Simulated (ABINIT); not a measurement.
# GaAs (F-43m): G0W0 with and without spin-orbit coupling

Aim: spinor G0W0 for GaAs (F-43m) beside the scalar-relativistic result.

Main program and level: ABINIT 10.8.3; PBE and many-body steps on it, plane waves.

**Experimental background.**

- Gap 1.51 eV: band-edge emission energy from PL (direct gap at Gamma); photoluminescence, 633 nm excitation; 77 K; bulk crystal (MBE GaAs matrix around a thin InAs wetting layer on semi-insulating GaAs (100)) (“Photoluminescence of InAs/GaAs quantum dots under direct two-photon excitation”, 2020, pmc:7331710).

- Gap 1.412 ± 0.01 eV: direct gap E0 at Gamma from ellipsometry; variable-angle spectroscopic ellipsometry, parametric critical-point fit; 300 K; bulk crystal (semi-insulating GaAs(001) reference substrate with native oxide) (“Evidence of valence band perturbations in GaAsN/GaAs(001): A combined variable-angle spectroscopic ellipsometry and modulated photoreflectance investigation”, 2008, arxiv:0805.2212).

- Gap 1.42 eV: fundamental direct gap E0 at Gamma, seen as sharp points in Psi and Delta; spectroscopic ellipsometry; 300 K; bulk crystal (semi-insulating GaAs (100) substrate) (“Ellipsometric study of the Electronic Structure of GaMnAs and LT-GaAs”, 2004, arxiv:cond-mat/0404304).

- Gap 1.418 ± 0.005 eV: direct gap E0 at Gamma from PR; modulated photoreflectance, low-field lineshape fit; 300 K; bulk crystal (semi-insulating GaAs(001) reference substrate) (“Evidence of valence band perturbations in GaAsN/GaAs(001): A combined variable-angle spectroscopic ellipsometry and modulated photoreflectance investigation”, 2008, arxiv:0805.2212).

### 1. The starting structure

The structure is cubic, space group F-43m (No. 216). Conventional cell: a = 5.654 Å, b = 5.654 Å, c = 5.654 Å, α = 90.00°, β = 90.00°, γ = 90.00°. Nearest to Ga lie 4 As at 2.45 Å. As has 4 Ga at 2.45 Å nearest. Farther neighbours are not listed.

The cell and positions come from the Crystallography Open Database and are kept as given unless a step says otherwise.

### 2. Empty states on the mesh, 4×4×4 mesh, 68 bands

This step: ABINIT 10.8.3; DFT, PBE, plane waves, norm-conserving pseudopotentials.

The sums over transitions need many empty states on a uniform mesh; this step solves for them.

The input, run.abi:

```
acell 3*1.0 Angstrom
rprim 
  0.000000000000 2.826850000000 2.826850000000
  2.826850000000 0.000000000000 2.826850000000
  2.826850000000 2.826850000000 0.000000000000
ntypat 2
znucl 31 33
natom 2
typat 1 2
xred 
  0.000000000000 0.000000000000 0.000000000000
  0.250000000000 0.250000000000 0.250000000000
pp_dirpath "pseudos"
pseudos "Ga.upf, As.upf"
ecut 45
ngkpt 4 4 4
nshiftk 1
shiftk 0 0 0
kptopt 1
chksymbreak 0
iscf -2
irdden 1
istwfk *1
nband 68
nbdbuf 6
tolwfr 1e-09
nstep 60
prtvol 0
indata_prefix "in"
outdata_prefix "out"
tmpdata_prefix "tmp"
```

Started as:

```sh
$ OMP_NUM_THREADS=1 mpirun -n 8 abinit run.abi > log
```

Numbers of over 12 decimals in the logs are rounded to 6 here.

Output:

```text
.Version 10.8.3 of ABINIT. v10.8.2 released Aug 2026.

 Symmetries : space group F-4 3 m (#216); Bravais cF (face-center cubic)
[... echo of the input left out ...]
== DATASET  1 ==================================================================
-   mpi_nproc: 8, omp_nthreads: 1 (-1 if OMP is not activated)

--- !DatasetInfo
iteration_state: {dtset: 1, }
dimensions: {natom: 2, nkpt: 8, mband: 68, nsppol: 1, nspinor: 1, nspden: 1, mpw: 4477, }
cutoff_energies: {ecut:  45.0, pawecutdg:  -1.0, }
[...]
1.67552    1.69905    1.69905    1.70085    1.70085    1.70085    1.70364    1.70364
   1.70364    1.73489    1.73489    1.73489    1.76848    1.76848    1.76848    1.79404
   1.79404    1.79404    1.80494    1.80494
 prteigrs : prtvol=0 or 1, do not print more k-points.

== END DATASET(S) ==============================================================
================================================================================

 -outvars: echo values of variables after computation  --------
            nband          68
             nkpt           8
          spgroup         216
 [... the other variables as echoed above ...]

 Calculation completed.
```

Run time: 8.6 s. Hardware: 8 MPI ranks of Arm Neoverse V2, shared host; peak memory 0.57 GiB; 66 s of CPU time.

This step gave:

```yaml
gap: 0.5078 eV
k_of_the_valence_top: 0, 0, 0
k_of_the_conduction_bottom: 0, 0, 0
least_direct_gap: 0.5078 eV
k_points_computed: 8
lowest_point_of_the_top_converged_band_above_the_valence_top: 42.46 eV
```

On this mesh the gap is 0.508 eV.

The density comes from a self-consistent run that is not shown.

### 3. Screening, 4×4×4 mesh, 62 bands, screening to 119.7 eV

The RPA dielectric matrix is built and inverted for each q.

This step: RPA screening on PBE, plane waves, norm-conserving pseudopotentials.

Changes to run.abi since step 2:

```diff
@@ -20,10 +20,11 @@
 chksymbreak 0
-iscf -2
-irdden 1
 istwfk *1
-nband 68
-nbdbuf 6
-tolwfr 1e-09
-nstep 60
-prtvol 0
+occopt 1
+irdwfk 1
+optdriver 3
+nband 62
+ecuteps 4.4
+inclvkb 0
+awtr 1
+symchi 1
 indata_prefix "in"
```

Output:

```text
.Version 10.8.3 of ABINIT. v10.8.2 released Aug 2026.

 Symmetries : space group F-4 3 m (#216); Bravais cF (face-center cubic)
[... echo of the input left out ...]
== DATASET  1 ==================================================================
-   mpi_nproc: 8, omp_nthreads: 1 (-1 if OMP is not activated)

--- !DatasetInfo
iteration_state: {dtset: 1, }
dimensions: {natom: 2, nkpt: 8, mband: 62, nsppol: 1, nspinor: 1, nspden: 1, mpw: 4477, }
cutoff_energies: {ecut:  45.0, pawecutdg:  -1.0, }
electrons: {nelect:   4.40000000E+01, charge:   0.00000000E+00, occopt:   1.00000000E+00, tsmear:   1.00000000E-02, }

 SCREENING: Calculation of the susceptibility and dielectric matrices

 Based on a program developped by R.W. Godby, V. Olevano, G. Onida, and L. Reining.
 Incorporated in ABINIT by V. Olevano, G.-M. Rignanese, and M. Torrent.
.Using double precision arithmetic ; gwpc =  8

[... cell and pseudopotentials left out ...]
--------------------------------------------------------------------------------

 ==== K-mesh for the wavefunctions ====
 Number of points in the irreducible wedge :     8
[... list of points left out ...]
 Together with 24 symmetry operations and time-reversal symmetry
 yields    64 points in the full Brillouin Zone.

 ==== Q-mesh for the screening function ====
 Number of points in the irreducible wedge :     8
[... list of points left out ...]
 Together with 24 symmetry operations and time-reversal symmetry
 yields    64 points in the full Brillouin Zone.

 setmesh: FFT mesh size selected  =    30x   30x   30
          total number of points  =        27000

 vcoul_init : cutoff-mode = AUXILIARY_FUNCTION
 q-points for optical limit:   1
     1)      0.000010    0.000020    0.000030

- screening: taking advantage of time-reversal symmetry
- Maximum band index for partially occupied states nbvw = 22
- Remaining bands to be divided among processors   nbcw = 40
- Number of bands treated by each node ~5

 Number of electrons calculated from density =   44.0000; Expected =   44.0000
 average of density, n =  0.144317
 r_s =    1.1827
 omega_plasma =   36.6450 [eV]

 calculating chi0 at frequencies [eV] :
  1    0.000000E+00    0.000000E+00
  2    0.000000E+00    3.664498E+01

--------------------------------------------------------------------------------
  q-point number  1        q = ( 0.000000, 0.000000, 0.000000) [r.l.u.]
--------------------------------------------------------------------------------
[... chi0 elements left out ...]
 For q-point:  0.000010 0.000020 0.000030
  dielectric constant = 172.3476
  dielectric constant without local fields = 183.9924

  Average fulfillment of the sum rule on Im[epsilon] for q-point    1 :     22.12  [%]
[... wings left out ...]
  q-point number  2        q = ( 0.250000, 0.000000, 0.000000) [r.l.u.]
--------------------------------------------------------------------------------
[... chi0 elements left out ...]
  Average fulfillment of the sum rule on Im[epsilon] for q-point    2 :     27.13  [%]

 [... 6 further q-points ...]
```

Wall time 10 s (8 MPI ranks); peak memory 1.4 GiB.

This step gave:

```yaml
eps_infinity_with_local_fields_on_this_mesh_along_the_program_s_q_direction: 172.3
the_same_without_local_fields: 184.0
plasma_frequency: 36.65 eV
plane_waves_in_the_screening_matrix: 137
```

Local fields lower ε∞ by 6 %. The value itself is an artefact of the mesh, where one narrow direct gap carries too much weight.

### 4. Scalar-relativistic

The self-energy is evaluated for the states that the input lists, and the levels follow from it, in one-shot runs by the linearised quasiparticle equation.

This step: G0W0 on PBE, plane waves, norm-conserving pseudopotentials.

Changes to run.abi since step 3:

```diff
@@ -23,8 +23,15 @@
 irdwfk 1
-optdriver 3
+optdriver 4
 nband 62
+gwcalctyp 0
+ecutsigx 45
+symsigma 1
+nkptgw 1
+kptgw 
+  0.0000000000 0.0000000000 0.0000000000
+bdgw 
+  20 26
 ecuteps 4.4
-inclvkb 0
-awtr 1
-symchi 1
+irdscr 1
+ppmodel 1
 indata_prefix "in"
```

Output:

```text
.Version 10.8.3 of ABINIT. v10.8.2 released Aug 2026.

 Symmetries : space group F-4 3 m (#216); Bravais cF (face-center cubic)
[... echo of the input left out ...]
== DATASET  1 ==================================================================
-   mpi_nproc: 8, omp_nthreads: 1 (-1 if OMP is not activated)

--- !DatasetInfo
iteration_state: {dtset: 1, }
dimensions: {natom: 2, nkpt: 8, mband: 62, nsppol: 1, nspinor: 1, nspden: 1, mpw: 4477, }
cutoff_energies: {ecut:  45.0, pawecutdg:  -1.0, }
electrons: {nelect:   4.40000000E+01, charge:   0.00000000E+00, occopt:   1.00000000E+00, tsmear:   1.00000000E-02, }

 SIGMA: Calculation of the GW corrections

 Based on a program developped by R.W. Godby, V. Olevano, G. Onida, and L. Reining.
 Incorporated in ABINIT by V. Olevano, G.-M. Rignanese, and M. Torrent.
.Using double precision arithmetic ; gwpc =  8

[... cell and pseudopotentials left out ...]
--------------------------------------------------------------------------------

 ==== K-mesh for the wavefunctions ====
 Number of points in the irreducible wedge :     8
[... list of points left out ...]
 Together with 24 symmetry operations and time-reversal symmetry
 yields    64 points in the full Brillouin Zone.

 ==== Q-mesh for screening function ====
 Number of points in the irreducible wedge :     8
[... list of points left out ...]
 Together with 24 symmetry operations and time-reversal symmetry
 yields    64 points in the full Brillouin Zone.

 vcoul_init : cutoff-mode = AUXILIARY_FUNCTION
 q-points for optical limit:   1
     1)      0.000010    0.000020    0.000030
 setmesh: FFT mesh size selected  =    45x   45x   45
          total number of points  =        91125

 Number of electrons calculated from density =   44.0000; Expected =   44.0000
 average of density, n =  0.144317
 r_s =    1.1827
 omega_plasma =   36.6450 [eV]

 === KS Band Gaps ===
  >>>> For spin  1
   Minimum direct gap =   0.5078 [eV], located at k-point      :   0.0000  0.0000  0.0000
   Fundamental gap    =   0.5078 [eV], Top of valence bands at :   0.0000  0.0000  0.0000
                                       Bottom of conduction at :   0.0000  0.0000  0.0000
 SIGMA fundamental parameters:
 PLASMON POLE MODEL  1
 number of plane-waves for SigmaX                 4477
 number of plane-waves for SigmaC and W            137
 number of plane-waves for wavefunctions          4477
 number of bands                                    62
 number of independent spin polarizations            1
 number of spinorial components                      1
 number of k-points in IBZ                           8
 number of q-points in IBZ                           8
 number of symmetry operations                      24
 number of k-points in BZ                           64
 number of q-points in BZ                           64
 number of frequencies for dSigma/dE                 9
 frequency step for dSigma/dE [eV]                0.25
 number of omega for Sigma on real axis              0
 max omega for Sigma on real axis  [eV]           0.00
 zcut for avoiding poles [eV]                     0.10

 EPSILON^-1 parameters (SCR file):
 dimension of the eps^-1 matrix on file            137
 dimension of the eps^-1 matrix used               137
 number of plane-waves for wavefunctions          4477
 number of bands                                    62
 number of q-points in IBZ                           8
 number of frequencies                               2
 number of real frequencies                          1
 number of imag frequencies                          1

 matrix elements of self-energy operator (all in [eV])

 Perturbative Calculation

--- !SelfEnergy_ee
iteration_state: {dtset: 1, }
kpoint     : [   0.000,    0.000,    0.000, ]
spin       : 1
KS_gap     :    0.508
QP_gap     :    1.175
Delta_QP_KS:    0.667
data: !SigmaeeData |
     Band     E0 <VxcDFT>   SigX SigC(E0)      Z dSigC/dE  Sig(E)    E-E0       E
       20   5.666 -14.357 -16.013   1.577   0.803  -0.246 -14.421  -0.064   5.602
       21   5.666 -14.357 -16.013   1.577   0.803  -0.246 -14.421  -0.064   5.602
       22   5.666 -14.357 -16.013   1.577   0.803  -0.246 -14.421  -0.064   5.602
       23   6.174 -14.700 -10.607  -3.345   0.807  -0.239 -14.096   0.603   6.778
       24   9.403 -11.528  -7.015  -3.985   0.806  -0.241 -11.102   0.425   9.829
       25   9.403 -11.528  -7.015  -3.985   0.806  -0.241 -11.102   0.425   9.829
       26   9.403 -11.528  -7.015  -3.985   0.806  -0.241 -11.102   0.425   9.829

== END DATASET(S) ==============================================================
================================================================================

 -outvars: echo values of variables after computation  --------
           etotal      0.0000000000E+00
            nband          62
             nkpt           8
          spgroup         216
 [... the other variables as echoed above ...]

 Calculation completed.
```

It took 3.5 s on 8 MPI ranks; peak memory 1 GiB.

Numbers from this step:

- G0W0 gap on the points computed: 1.176 eV
- starting gap on the mesh: 0.5078 eV
- k of the valence top: 0, 0, 0
- k of the conduction bottom: 0, 0, 0
- Z at the valence top: 0.803
- Z at the conduction bottom: 0.807
- least direct G0W0 gap on the computed points: 1.176 eV

The gap on the mesh goes from 0.51 eV to 1.18 eV, a correction of +0.67 eV.

### 5. Empty states on the mesh, 4×4×4 mesh, 136 bands

This step: DFT, PBE with spin-orbit coupling, plane waves, norm-conserving pseudopotentials.

Changes to run.abi since step 4:

```diff
@@ -15,2 +15,3 @@
 ecut 45
+nspinor 2
 ngkpt 4 4 4
@@ -20,18 +21,10 @@
 chksymbreak 0
+iscf -2
+irdden 1
 istwfk *1
-occopt 1
-irdwfk 1
-optdriver 4
-nband 62
-gwcalctyp 0
-ecutsigx 45
-symsigma 1
-nkptgw 1
-kptgw 
-  0.0000000000 0.0000000000 0.0000000000
-bdgw 
-  20 26
-ecuteps 4.4
-irdscr 1
-ppmodel 1
+nband 136
+nbdbuf 12
+tolwfr 1e-09
+nstep 60
+prtvol 0
 indata_prefix "in"
```

Output:

```text
.Version 10.8.3 of ABINIT. v10.8.2 released Aug 2026.

 Symmetries : space group F-4 3 m (#216); Bravais cF (face-center cubic)
[... echo of the input left out ...]
== DATASET  1 ==================================================================
-   mpi_nproc: 8, omp_nthreads: 1 (-1 if OMP is not activated)

--- !DatasetInfo
iteration_state: {dtset: 1, }
dimensions: {natom: 2, nkpt: 8, mband: 136, nsppol: 1, nspinor: 2, nspden: 1, mpw: 4477, }
cutoff_energies: {ecut:  45.0, pawecutdg:  -1.0, }
[...]
1.76390    1.76390    1.77107    1.77107    1.77107    1.77107    1.79406    1.79406
   1.79406    1.79406    1.79406    1.79406    1.80503    1.80503    1.80503    1.80503
 prteigrs : prtvol=0 or 1, do not print more k-points.

== END DATASET(S) ==============================================================
================================================================================

 -outvars: echo values of variables after computation  --------
            nband         136
             nkpt           8
          spgroup         216
 [... the other variables as echoed above ...]

 Calculation completed.
```

Wall time 44 s (8 MPI ranks); peak memory 0.81 GiB.

This step gave:

```yaml
gap: 0.4016 eV
k_of_the_valence_top: 0, 0, 0
k_of_the_conduction_bottom: 0, 0, 0
least_direct_gap: 0.4016 eV
k_points_computed: 8
lowest_point_of_the_top_converged_band_above_the_valence_top: 42.41 eV
```

On this mesh the gap is 0.402 eV.

The density comes from a self-consistent run that is not shown, made with spin-orbit coupling and fully relativistic files.

### 6. Screening, 4×4×4 mesh, 124 bands, screening to 119.7 eV

This step: RPA screening on PBE with spin-orbit coupling, plane waves, norm-conserving pseudopotentials.

Changes to run.abi since step 5:

```diff
@@ -21,10 +21,11 @@
 chksymbreak 0
-iscf -2
-irdden 1
 istwfk *1
-nband 136
-nbdbuf 12
-tolwfr 1e-09
-nstep 60
-prtvol 0
+occopt 1
+irdwfk 1
+optdriver 3
+nband 124
+ecuteps 4.4
+inclvkb 0
+awtr 1
+symchi 1
 indata_prefix "in"
```

Output:

```text
.Version 10.8.3 of ABINIT. v10.8.2 released Aug 2026.

 Symmetries : space group F-4 3 m (#216); Bravais cF (face-center cubic)
[... echo of the input left out ...]
== DATASET  1 ==================================================================
-   mpi_nproc: 8, omp_nthreads: 1 (-1 if OMP is not activated)

--- !DatasetInfo
iteration_state: {dtset: 1, }
dimensions: {natom: 2, nkpt: 8, mband: 124, nsppol: 1, nspinor: 2, nspden: 1, mpw: 4477, }
cutoff_energies: {ecut:  45.0, pawecutdg:  -1.0, }
electrons: {nelect:   4.40000000E+01, charge:   0.00000000E+00, occopt:   1.00000000E+00, tsmear:   1.00000000E-02, }

 SCREENING: Calculation of the susceptibility and dielectric matrices

 Based on a program developped by R.W. Godby, V. Olevano, G. Onida, and L. Reining.
 Incorporated in ABINIT by V. Olevano, G.-M. Rignanese, and M. Torrent.
.Using double precision arithmetic ; gwpc =  8

[... cell and pseudopotentials left out ...]
--------------------------------------------------------------------------------

 ==== K-mesh for the wavefunctions ====
 Number of points in the irreducible wedge :     8
[... list of points left out ...]
 Together with 24 symmetry operations and time-reversal symmetry
 yields    64 points in the full Brillouin Zone.

 ==== Q-mesh for the screening function ====
 Number of points in the irreducible wedge :     8
[... list of points left out ...]
 Together with 24 symmetry operations and time-reversal symmetry
 yields    64 points in the full Brillouin Zone.

 setmesh: FFT mesh size selected  =    30x   30x   30
          total number of points  =        27000

 vcoul_init : cutoff-mode = AUXILIARY_FUNCTION
 q-points for optical limit:   1
     1)      0.000010    0.000020    0.000030

- screening: taking advantage of time-reversal symmetry
- Maximum band index for partially occupied states nbvw = 44
- Remaining bands to be divided among processors   nbcw = 80
- Number of bands treated by each node ~10

 Number of electrons calculated from density =   44.0000; Expected =   44.0000
 average of density, n =  0.144317
 r_s =    1.1827
 omega_plasma =   36.6450 [eV]

 calculating chi0 at frequencies [eV] :
  1    0.000000E+00    0.000000E+00
  2    0.000000E+00    3.664498E+01

--------------------------------------------------------------------------------
  q-point number  1        q = ( 0.000000, 0.000000, 0.000000) [r.l.u.]
--------------------------------------------------------------------------------
[... chi0 elements left out ...]
 For q-point:  0.000010 0.000020 0.000030
  dielectric constant = 240.3924
  dielectric constant without local fields = 256.0078

  Average fulfillment of the sum rule on Im[epsilon] for q-point    1 :     22.13  [%]
[... wings left out ...]
  q-point number  2        q = ( 0.250000, 0.000000, 0.000000) [r.l.u.]
--------------------------------------------------------------------------------
[... chi0 elements left out ...]
  Average fulfillment of the sum rule on Im[epsilon] for q-point    2 :     27.21  [%]

 [... 6 further q-points ...]
```

It took 86 s on 8 MPI ranks; peak memory 3.9 GiB.

Numbers from this step:

- ε∞ with local fields, on this mesh, along the program's q direction: 240.4
- the same without local fields: 256.0
- plasma frequency: 36.65 eV
- plane waves in the screening matrix: 137

(Part 1 of 2 ends here.)

[Paths, hosts, dates, memory and timing lines, banners, echoed tables and standing remarks are left out of the program output.]

[Logs are printed without paths, hosts, clocks, repeated set-up lines and the standing remarks that a program may print on its own settings, such as how far it seeks lower states.]

[Runs of the session that timed out or met a known fault of the program may be left out.]

[Hosts, paths, dates, database ids (printed as entryN), source tags and the programs' standing remarks are cut or masked in the printed files.]

[G0W0 gaps are taken among the corrected bands and points alone; a level outside them can change the order at an edge.]

[Where the unnamed code stands beside ABINIT at settings called matched, ABINIT's density can come from a denser mesh and the files from another edition; pairs whose starting gaps differed by over 0.03 eV were left out, so agreement reads better than it is.]
